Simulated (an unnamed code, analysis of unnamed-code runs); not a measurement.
# V_Br (site 2) in monolayer HgBr2: energy, spin and levels, part 2 of 3

We look for the structure, spin, formation energy and gap states of neutral V_Br (site 2) in monolayer HgBr2. Model: a cell of 36 host atoms with 1 Br taken out.

unnamed code; plane-wave PAW DFT, PBEsol and LDA; supercells relaxed in a periodic cell with vacuum, the primitive cell and the final single points with the Coulomb interaction cut along the normal.

So far, gap on the k-mesh (eV): step 4 (band edges against the vacuum level) 2.13.

### Step 5. Relaxing the neutral defect

Level of this step: plane-wave PAW DFT, PBEsol, fully periodic cell with vacuum; relaxation of a defect in a monolayer at fixed charge, a uniform background where charged (unnamed code).

Atoms start from random displacements, so no symmetry is imposed. The relaxation runs in a plain periodic cell, 17 Å high against 33 Å with the cut-off, with 14 Å between the perfect sheet and its image; that is cheaper, but a defect with a dipole feels the field of its images there. The electron count is odd, and the moment is held at 1 μB.

Input file q0_M1.relax/input.yaml:

```yaml
crystal:
  lattice:
    - [13.9656207, 0.0, 0.0]
    - [-6.98281035, 12.09458231, 0.0]
    - [0.0, 0.0, 17.0]
  atoms:
    - { symbol: Hg, position: [0.0, 0.0, 0.49997896] }
    - { symbol: Hg, position: [0.33333333, 0.16666667, 0.50000065] }
    - { symbol: Hg, position: [0.16666667, 0.33333333, 0.50002273] }
    - { symbol: Br, position: [0.16667454, 0.16667513, 0.59236438] }
    - { symbol: Br, position: [-1.95e-06, 0.1666589, 0.40763562] }
    - { symbol: Br, position: [0.16666085, 0.50000195, 0.40763562] }
    - { symbol: Br, position: [0.33332487, -6.0e-07, 0.59236438] }
    - { symbol: Br, position: [0.3333411, 0.33333915, 0.40763562] }
    - { symbol: Br, position: [0.5000006, 0.33332546, 0.59236438] }
    - { symbol: Hg, position: [0.0, 0.5, 0.49997896] }
    - { symbol: Hg, position: [0.33333333, 0.66666667, 0.50000065] }
    - { symbol: Hg, position: [0.16666667, 0.83333333, 0.50002273] }
    - { symbol: Br, position: [0.16667454, 0.66667513, 0.59236438] }
    - { symbol: Br, position: [-1.95e-06, 0.6666589, 0.40763562] }
    - { symbol: Br, position: [0.16666085, 1.00000195, 0.40763562] }
    - { symbol: Br, position: [0.33332487, 0.4999994, 0.59236438] }
    - { symbol: Br, position: [0.3333411, 0.83333915, 0.40763562] }
    - { symbol: Br, position: [0.5000006, 0.83332546, 0.59236438] }
    - { symbol: Hg, position: [0.5, 0.0, 0.49997896] }
    - { symbol: Hg, position: [0.83333333, 0.16666667, 0.50000065] }
    - { symbol: Hg, position: [0.66666667, 0.33333333, 0.50002273] }
    - { symbol: Br, position: [0.66667454, 0.16667513, 0.59236438] }
    - { symbol: Br, position: [0.49999805, 0.1666589, 0.40763562] }
    - { symbol: Br, position: [0.83332487, -6.0e-07, 0.59236438] }
    - { symbol: Br, position: [0.8333411, 0.33333915, 0.40763562] }
    - { symbol: Br, position: [1.0000006, 0.33332546, 0.59236438] }
    - { symbol: Hg, position: [0.5, 0.5, 0.49997896] }
    - { symbol: Hg, position: [0.83333333, 0.66666667, 0.50000065] }
    - { symbol: Hg, position: [0.66666667, 0.83333333, 0.50002273] }
    - { symbol: Br, position: [0.66667454, 0.66667513, 0.59236438] }
    - { symbol: Br, position: [0.49999805, 0.6666589, 0.40763562] }
    - { symbol: Br, position: [0.66666085, 1.00000195, 0.40763562] }
    - { symbol: Br, position: [0.83332487, 0.4999994, 0.59236438] }
    - { symbol: Br, position: [0.8333411, 0.83333915, 0.40763562] }
    - { symbol: Br, position: [1.0000006, 0.83332546, 0.59236438] }
basis:
  ecutwfc: 420
  xc_grid: 2
hamiltonian:
  xc: pbesol
kpoints:
  mp_grid: { grid: [1, 1, 1] }
magnetization:
  spin_polarized: true
  initial_magnetization: 1
  spin_locking: { lock_magnetization: hard }
scf:
  occupations: { method: fixed }
  max_iter: 100
output:
  forces: true
relax:
  f_tol: 0.02
  max_steps: 80
  random_displacement: { amplitude: 0.08, seed: 6940 }
```

Run with:

```console
$ dft run input.yaml --threads 8 --pin off --max-ram 13189MiB --backend cpu --events-out ev --progress --plain --runs-dir out
```

Numbers of over 12 decimals in the logs are rounded to 6 here.

The log of the run:

```text
[...]
Crystal: 35 atoms, lattice volume = 2871.442 Å³
Basis set: ecut = 420 eV, 56211 PW (Γ), exchange–correlation on 192×192×240 points (8 copies of the dense FFT grid, shifted against one another)
Bands: 242, of which v1, the nominal top of the filled ones, is band 201 counted from 1 (200 counted from 0)
Symmetry: 1 space group operations
k-points: 1
[...]
Starting moments: Σ|m| = 1 μB on 35 of 35 sites
[...]
SCF iter   1: F=—  HF=-226973.632423 eV  |F-HF|=—  |Δ(HF+E_count)|=         —  Δρ=8.49e-3 (↑8.41e-3 ↓8.49e-3)  dr2=1.92e1  dr2_m=1.16e-2  M=1.000 μB ∫|m|=1.005 μB  β_m=0.30  ethr=3.10e-3  ⟨swp⟩=5.0  Hψ=1548  notcnv=0  defer=72
[...]
spin=Collinear: Resta preconditioning applied to the charge; magnetization (m = ρ↑ − ρ↓) channel mixes plain (no charge-response kernel on spin).
SCF iter   2: F=—  HF=-226969.176267 eV  |F-HF|=—  |Δ(HF+E_count)|=    4.46e0  Δρ=4.70e-3 (↑4.61e-3 ↓4.70e-3)  dr2=4.25e0  dr2_m=7.72e-3  M=1.000 μB ∫|m|=1.012 μB  β_m=0.43  ethr=3.10e-3  ⟨swp⟩=3.0  Hψ=668  notcnv=0  defer=77
[...]
SCF iter  10: F=-226967.990824 eV  HF=-226967.990824 eV  |F-HF|=1.38e-7  |Δ(HF+E_count)|=   1.09e-7  Δρ=1.40e-6 (↑1.40e-6 ↓1.21e-6)  dr2=3.83e-7  dr2_m=1.13e-8  M=1.000 μB ∫|m|=1.064 μB  ethr=6.04e-10  ⟨swp⟩=3.5  Hψ=1152  notcnv=0
SCF 1 converged in 10 iterations: F = -226967.990824 eV  dr2 = 3.83e-7
[...]
relax step   1: F+E_penalty+E_count = -226967.99082417 eV  Δ(F+E_penalty+E_count) = +0.000e0 eV  max|allowed force component| = 6.301e-1 eV/Å  Δτ_max = 0.0000 Å  (10 SCF iters, dr2 threshold 1.00e-5 eV, accepted)
[...]
relax step   2: F+E_penalty+E_count = -226968.36120348 eV  Δ(F+E_penalty+E_count) = -3.704e-1 eV  max|allowed force component| = 2.872e-1 eV/Å  Δτ_max = 0.1958 Å  (8 SCF iters, dr2 threshold 2.48e-5 eV, accepted)
relax step   3: F+E_penalty+E_count = -226968.49788846 eV  Δ(F+E_penalty+E_count) = -1.367e-1 eV  max|allowed force component| = 6.874e-2 eV/Å  Δτ_max = 0.2000 Å  (8 SCF iters, dr2 threshold 5.16e-6 eV, accepted)
relax step   4: F+E_penalty+E_count = -226968.52004604 eV  Δ(F+E_penalty+E_count) = -2.216e-2 eV  max|allowed force component| = 5.676e-2 eV/Å  Δτ_max = 0.1501 Å  (9 SCF iters, accepted)
[...]
relax step   5: F+E_penalty+E_count = -226968.52384913 eV  Δ(F+E_penalty+E_count) = -3.803e-3 eV  max|allowed force component| = 1.825e-2 eV/Å  Δτ_max = 0.0353 Å  (8 SCF iters, accepted)
SCF converged after 8 iterations
Stability checked in part: among states of this total moment the steps that led to this state did not find it unstable. No probe was made; neither looks for a lower state of another moment (fixed_total_moment; see scf.lower_state_search)
Magnetization: 1.0000 μB (201.0000 up, 200.0000 down)
Absolute magnetization: 1.0607 μB (∫|ρ↑−ρ↓|, with the PAW one-centre terms)
[...]
Per-site moments (μB) at R_I (Å): [(0.014225, 1.151055), (0.00651348, 1.139806), (0.011426, 1.142803), [... 32 left out ...]
Free energy (F): -226968.523849 eV
[...]
Internal energy: -226968.523849 eV  (E = F + TS)
E sigma→0 (E₀):  -226968.523849 eV
Fermi energy:    -0.708096 (↑ -0.708096, ↓ -2.691964) eV
[...]
--- Forces (eV/Å), atoms counted from 1 ---
  atom   1  Hg    -0.00367124    -0.00377004     0.00125729
  atom   2  Hg     0.00603390    -0.00053179     0.00453775
  atom   3  Hg    -0.00243143    -0.00336438     0.00274562
  atom   4  Br     0.00072963     0.00096639    -0.00415263
  atom   5  Br     0.00315430     0.00549296    -0.00405326
  atom   6  Br    -0.00469426    -0.00025067    -0.00519475
  atom   7  Br    -0.00653607    -0.00141457    -0.00526209
  atom   8  Br    -0.00041772    -0.01677298    -0.00662651
  atom   9  Br     0.00301579     0.00147657     0.00035987
  atom  10  Hg    -0.00270612    -0.00216874     0.00627574
  atom  11  Hg     0.00746306     0.00796104     0.00269288
  atom  12  Hg     0.00548832     0.01665123     0.00959515
  atom  13  Br    -0.00226713    -0.00141296    -0.00573744
  atom  14  Br     0.01035013    -0.01431958    -0.00676294
  atom  15  Br     0.00035441    -0.00497341    -0.00256902
  atom  16  Br    -0.00026688    -0.00316356     0.00052343
  atom  17  Br    -0.00473424    -0.00276559    -0.00403339
  atom  18  Br    -0.00252678    -0.00038880    -0.00204394
  atom  19  Hg     0.00617732    -0.00176569     0.00352746
  atom  20  Hg    -0.00330127    -0.01824687     0.00218107
  atom  21  Hg    -0.00489030     0.00111127     0.01485287
  atom  22  Br    -0.00355371     0.00280696    -0.00062980
  atom  23  Br    -0.00531873     0.00188449    -0.00178462
  atom  24  Br     0.00134312     0.00485777    -0.00285093
[...]
atom  28  Hg    -0.00490688    -0.00139115     0.01199473
  atom  29  Hg     0.00061090     0.00469498     0.00132818
  atom  30  Br    -0.00120839    -0.00458229     0.00611962
  atom  31  Br    -0.00561234     0.00025345     0.00018009
  atom  32  Br     0.00197937     0.00490782    -0.00191724
  atom  33  Br    -0.00152536     0.00213818    -0.00906863
  atom  34  Br     0.00176905     0.00108809     0.00332249
  atom  35  Br    -0.00071523    -0.00248986    -0.00037722
  max |Σ_I F_I| component: 6.67e-5 eV/Å
--- Relaxed structure (5 steps of the walk, 5 accepted, 0 SCFs on fresh bases) ---
  F+E_penalty+E_count = -226968.52384913 eV   max|allowed force component| = 1.825e-2 eV/Å
  atoms:
    - { symbol: Hg, position: [0.002811, 0.002526, 0.497511] }
    - { symbol: Hg, position: [0.333315, 0.167413, 0.494412] }
    - { symbol: Hg, position: [0.164463, 0.332763, 0.497558] }
    - { symbol: Br, position: [0.171119, 0.172480, 0.589591] }
    - { symbol: Br, position: [-0.000479, 0.164837, 0.403668] }
    - { symbol: Br, position: [0.170491, 0.499482, 0.403386] }
    - { symbol: Br, position: [0.338669, 0.005162, 0.586317] }
    - { symbol: Br, position: [0.340635, 0.339718, 0.409574] }
    - { symbol: Br, position: [0.503451, 0.337375, 0.590321] }
    - { symbol: Hg, position: [2.2220855515231452e-5, 0.500151, 0.491633] }
    - { symbol: Hg, position: [0.330622, 0.666280, 0.497655] }
    - { symbol: Hg, position: [0.168662, 0.834446, 0.493381] }
    - { symbol: Br, position: [0.159781, 0.667188, 0.587220] }
    - { symbol: Br, position: [-0.006422, 0.665576, 0.405858] }
    - { symbol: Br, position: [0.165797, 0.999116, 0.402759] }
    - { symbol: Br, position: [0.314685, 0.500323, 0.601138] }
    - { symbol: Br, position: [0.334549, 0.832162, 0.402092] }
    - { symbol: Br, position: [0.496640, 0.827837, 0.589947] }
    - { symbol: Hg, position: [0.499827, -0.002778, 0.495223] }
    - { symbol: Hg, position: [0.834176, 0.164472, 0.496419] }
    - { symbol: Hg, position: [0.666130, 0.314980, 0.512362] }
    - { symbol: Br, position: [0.666923, 0.148332, 0.597685] }
    - { symbol: Br, position: [0.506750, 0.173891, 0.406419] }
    - { symbol: Br, position: [0.834767, -0.003489, 0.589939] }
    - { symbol: Br, position: [0.829096, 0.332335, 0.405848] }
    - { symbol: Br, position: [0.995006, 0.334673, 0.587728] }
    - { symbol: Hg, position: [0.483293, 0.500519, 0.520243] }
    - { symbol: Hg, position: [0.849930, 0.684297, 0.515947] }
    - { symbol: Hg, position: [0.666172, 0.831963, 0.499933] }
    - { symbol: Br, position: [0.667369, 0.665474, 0.595376] }
    - { symbol: Br, position: [0.503077, 0.657429, 0.411870] }
    - { symbol: Br, position: [0.666423, 0.997281, 0.404772] }
    - { symbol: Br, position: [0.827242, 0.500042, 0.586641] }
    - { symbol: Br, position: [0.831092, 0.823153, 0.410185] }
    - { symbol: Br, position: [1.019440, 0.851686, 0.598234] }
```

Run time: 2.2 min. Hardware: 8 threads of Arm Neoverse N1, shared host; peak memory 3.9 GiB.

In the next tables energies count from the displaced start, and moves from the positions in the input.

The steps of the relaxation:

```tsv
step	energy less that of the first step (eV)	largest force component (eV/Å)
1	0.0000	0.6301
2	-0.3704	0.2872
3	-0.5071	0.0687
4	-0.5292	0.0568
5	-0.5330	0.0182
```

The atoms that moved most (Å, from the sites as typed, ahead of the random displacement, the mean shift of all atoms taken out):

```tsv
atom	dx	dy	dz	length
Hg27	-0.240	0.010	0.351	0.425
Hg28	0.106	0.217	0.278	0.368
Hg21	0.118	-0.218	0.216	0.329
Br16	-0.266	0.008	0.156	0.308
Br35	0.140	0.226	0.106	0.286
Br22	0.129	-0.218	0.097	0.271
Br31	0.104	-0.108	0.079	0.169
Hg10	-0.004	0.006	-0.135	0.135
```

The relaxed structure:

```xyz
35
Lattice="13.9656 0.0000 0.0000 -6.9828 12.0946 0.0000 0.0000 0.0000 17.0000" Properties=species:S:1:pos:R:3
Hg    0.0216    0.0305    8.4577
Hg    3.4859    2.0248    8.4050
Hg   -0.0268    4.0246    8.4585
Br    1.1854    2.0861   10.0230
Br   -1.1577    1.9936    6.8624
Br   -1.1068    6.0410    6.8576
Br    4.6937    0.0624    9.9674
Br    2.3850    4.1088    6.9628
Br    4.6752    4.0804   10.0355
Hg   -3.4921    6.0491    8.3578
Hg   -0.0352    8.0584    8.4601
Hg   -3.4713   10.0923    8.3875
Br   -2.4274    8.0694    9.9827
Br   -4.7373    8.0499    6.8996
Br   -4.6612   12.0839    6.8469
Br    0.9011    6.0512   10.2193
Br   -1.1386   10.0647    6.8356
Br    1.1553   10.0123   10.0291
Hg    6.9998   -0.0336    8.4188
Hg   10.5013    1.9892    8.4391
Hg    7.1035    3.8096    8.7101
Br    8.2782    1.7940   10.1606
Br    5.8628    2.1031    6.9091
Br   11.6824   -0.0422   10.0290
Br    9.2582    4.0195    6.8994
Br   11.5589    4.0477    9.9914
Hg    3.2545    6.0536    8.8441
Hg    7.0915    8.2763    8.7711
Hg    3.4941   10.0622    8.4989
Br    4.6733    8.0486   10.1214
Br    2.4351    7.9513    7.0018
Br    2.3432   12.0617    6.8811
Br    8.0613    6.0478    9.9729
Br    5.8588    9.9557    6.9731
Br    8.2900   10.3008   10.1700
```

The atoms nearest to the centre after the run:

```tsv
atom	distance (Å)
Hg21	3.135
Hg28	3.159
Hg27	3.200
Br33	3.780
Br9	3.850
Br31	3.883
Br34	3.909
Br30	3.937
Br8	3.943
Br23	3.944
Br14	3.954
Br25	3.993
```

With the common shift of the atoms taken out, the largest displacement is 0.43 Å, and the sheet with its defect is 0.24 Å thicker than the perfect one.

[end of part 2 of 3]

[Logs are printed without paths, hosts, clocks, repeated set-up lines and the standing remarks that a program may print on its own settings, such as how far it seeks lower states.]

[Hosts, paths, dates, database ids (printed as entryN), source tags and the programs' standing remarks are cut or masked in the printed files.]

[Maps of the electrostatic potential energy from the unnamed code leave out the sawtooth potential of an applied field or a dipole correction, so their vacuum need not be flat.]
